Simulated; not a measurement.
## FeBiO3: parallel and opposed starts: cost of one run

PBEsol with U = 4.5 eV on Fe d; plane-wave spin-polarised DFT, collinear, default PAW files, self-consistent single point. The cell holds 20 atoms.

The shells start from the occupation matrices of the lowest run so far, in the hope that the orders share one orbital state.

The cell is doubled to 20 atoms to hold this order.

The input, input.yaml:

```yaml
crystal:
  lattice:
    - [2.7938, 1.6130011821, 4.6223333333]
    - [-2.7938, 1.6130011821, 4.6223333333]
    - [0.0, -6.4520047282, 9.2446666666]
  atoms:
    - { symbol: Fe, position: [0.2212, 0.2212, 0.1106], spin: 4.0 }
    - { symbol: Fe, position: [0.2212, 0.2212, 0.6106], spin: -4.0 }
    - { symbol: Fe, position: [0.7212, 0.7212, 0.3606], spin: 4.0 }
[... 11 atom lines left out ...]
    - { symbol: O, position: [0.4423, 0.0233, 0.44865] }
    - { symbol: O, position: [0.4423, 0.0233, 0.94865] }
    - { symbol: O, position: [0.0233, 0.8973, 0.22115] }
    - { symbol: O, position: [0.0233, 0.8973, 0.72115] }
    - { symbol: O, position: [0.8973, 0.4423, 0.01165] }
    - { symbol: O, position: [0.8973, 0.4423, 0.51165] }
magnetization:
  spin_polarized: true
kpoints:
  mp_grid: { grid: [8, 8, 4] }
hamiltonian:
  xc: pbesol
  hubbard:
    occupation_matrices:
      a0_more:
        matrix:
          - [0.9972, 0.0, 0.0, 0.0, 0.0]
          - [0.0, 0.9916, 0.0, 0.003, -0.0037]
          - [0.0, 0.0, 0.9916, -0.0037, -0.003]
          - [0.0, 0.003, -0.0037, 0.9938, 0.0]
          - [0.0, -0.0037, -0.003, 0.0, 0.9938]
      a0_less:
        matrix:
          - [0.1131, 0.0, 0.0, 0.0, 0.0]
          - [0.0, 0.2415, 0.0, -0.0596, 0.0812]
          - [0.0, 0.0, 0.2415, 0.0812, 0.0596]
          - [0.0, -0.0596, 0.0812, 0.1931, 0.0]
          - [0.0, 0.0812, 0.0596, 0.0, 0.1931]
      a1_more:
        matrix:
          - [0.9972, 0.0, 0.0, 0.0, 0.0]
          - [0.0, 0.9916, 0.0, -0.003, -0.0037]
          - [0.0, 0.0, 0.9916, -0.0037, 0.003]
          - [0.0, -0.003, -0.0037, 0.9938, 0.0]
          - [0.0, -0.0037, 0.003, 0.0, 0.9938]
      a1_less:
        matrix:
          - [0.1131, 0.0, 0.0, 0.0, 0.0]
          - [0.0, 0.2415, 0.0, 0.0596, 0.0812]
          - [0.0, 0.0, 0.2415, 0.0812, -0.0596]
          - [0.0, 0.0596, 0.0812, 0.1931, 0.0]
          - [0.0, 0.0812, -0.0596, 0.0, 0.1931]
    sites:
      - { site: 0, l: d, u_eff: 4.5, starting_ns: [{ spin: up, occupation_matrix: a0_more }, { spin: down, occupation_matrix: a0_less }] }
      - { site: 1, l: d, u_eff: 4.5, starting_ns: [{ spin: up, occupation_matrix: a0_less }, { spin: down, occupation_matrix: a0_more }] }
      - { site: 2, l: d, u_eff: 4.5, starting_ns: [{ spin: up, occupation_matrix: a1_more }, { spin: down, occupation_matrix: a1_less }] }
      - { site: 3, l: d, u_eff: 4.5, starting_ns: [{ spin: up, occupation_matrix: a1_less }, { spin: down, occupation_matrix: a1_more }] }
    projectors: ortho-atomic
scf:
  occupations: { method: fermi_dirac, width: 0.05 }
  lower_state_search: "off"
checkpoint:
  write: ground.run
  compress: false
  write_wavefunctions: false
  write_every: 100000
```

On the command line:

```console
$ dft run input.yaml --threads 4 --pin off --max-ram 15360MiB --backend cpu --events-out ev --progress --plain --runs-dir out
```

The cutoff in use is 420 eV. For reference, a run of the same kind (20 atoms, 86 k-points, 128 bands, 4,881 plane waves and two spins; 18 SCF cycles) took 2.8 min and 3.8 GiB on the same hardware.

**Question.** How long does this run take on 4 threads of Arm Neoverse V1, shared host, and how much memory does it need?

A cutoff of 420 eV is a sphere of radius 10.5 Å⁻¹, so a cell of 250 Å³ holds about V·G³/6π² = 4,885 plane waves. Symmetry cuts the 8×8×4 mesh from 256 to 132 points. The run has 132 k-points, 128 bands, 4,863 plane waves and two spins. Taking the work of a cycle as k-points × spins × bands × plane waves, that is 1.5 times the reference, or 4.3 min at the reference's 18 cycles. The run needed as many. One copy of the wavefunctions takes 2.4 GiB at 16 bytes a coefficient, against 1.6 GiB in the reference; grids, projectors and work arrays come on top. Measured: about 4.7 min, with a peak of 5.4 GiB. The estimate holds within 25 %.

[Logs and program files are shortened in this print: banners, set-up blocks, solver, clock and traceback lines can be left out without a mark of their own.]

[Logs are printed without paths, hosts, clocks, repeated set-up lines and the standing remarks that a program may print on its own settings, such as how far it seeks lower states.]

[Hosts, paths, dates, database ids (printed as entryN), source tags and the programs' standing remarks are cut or masked in the printed files.]

[Where a cell is said to come from a database of computed structures, the database is the Materials Project.]
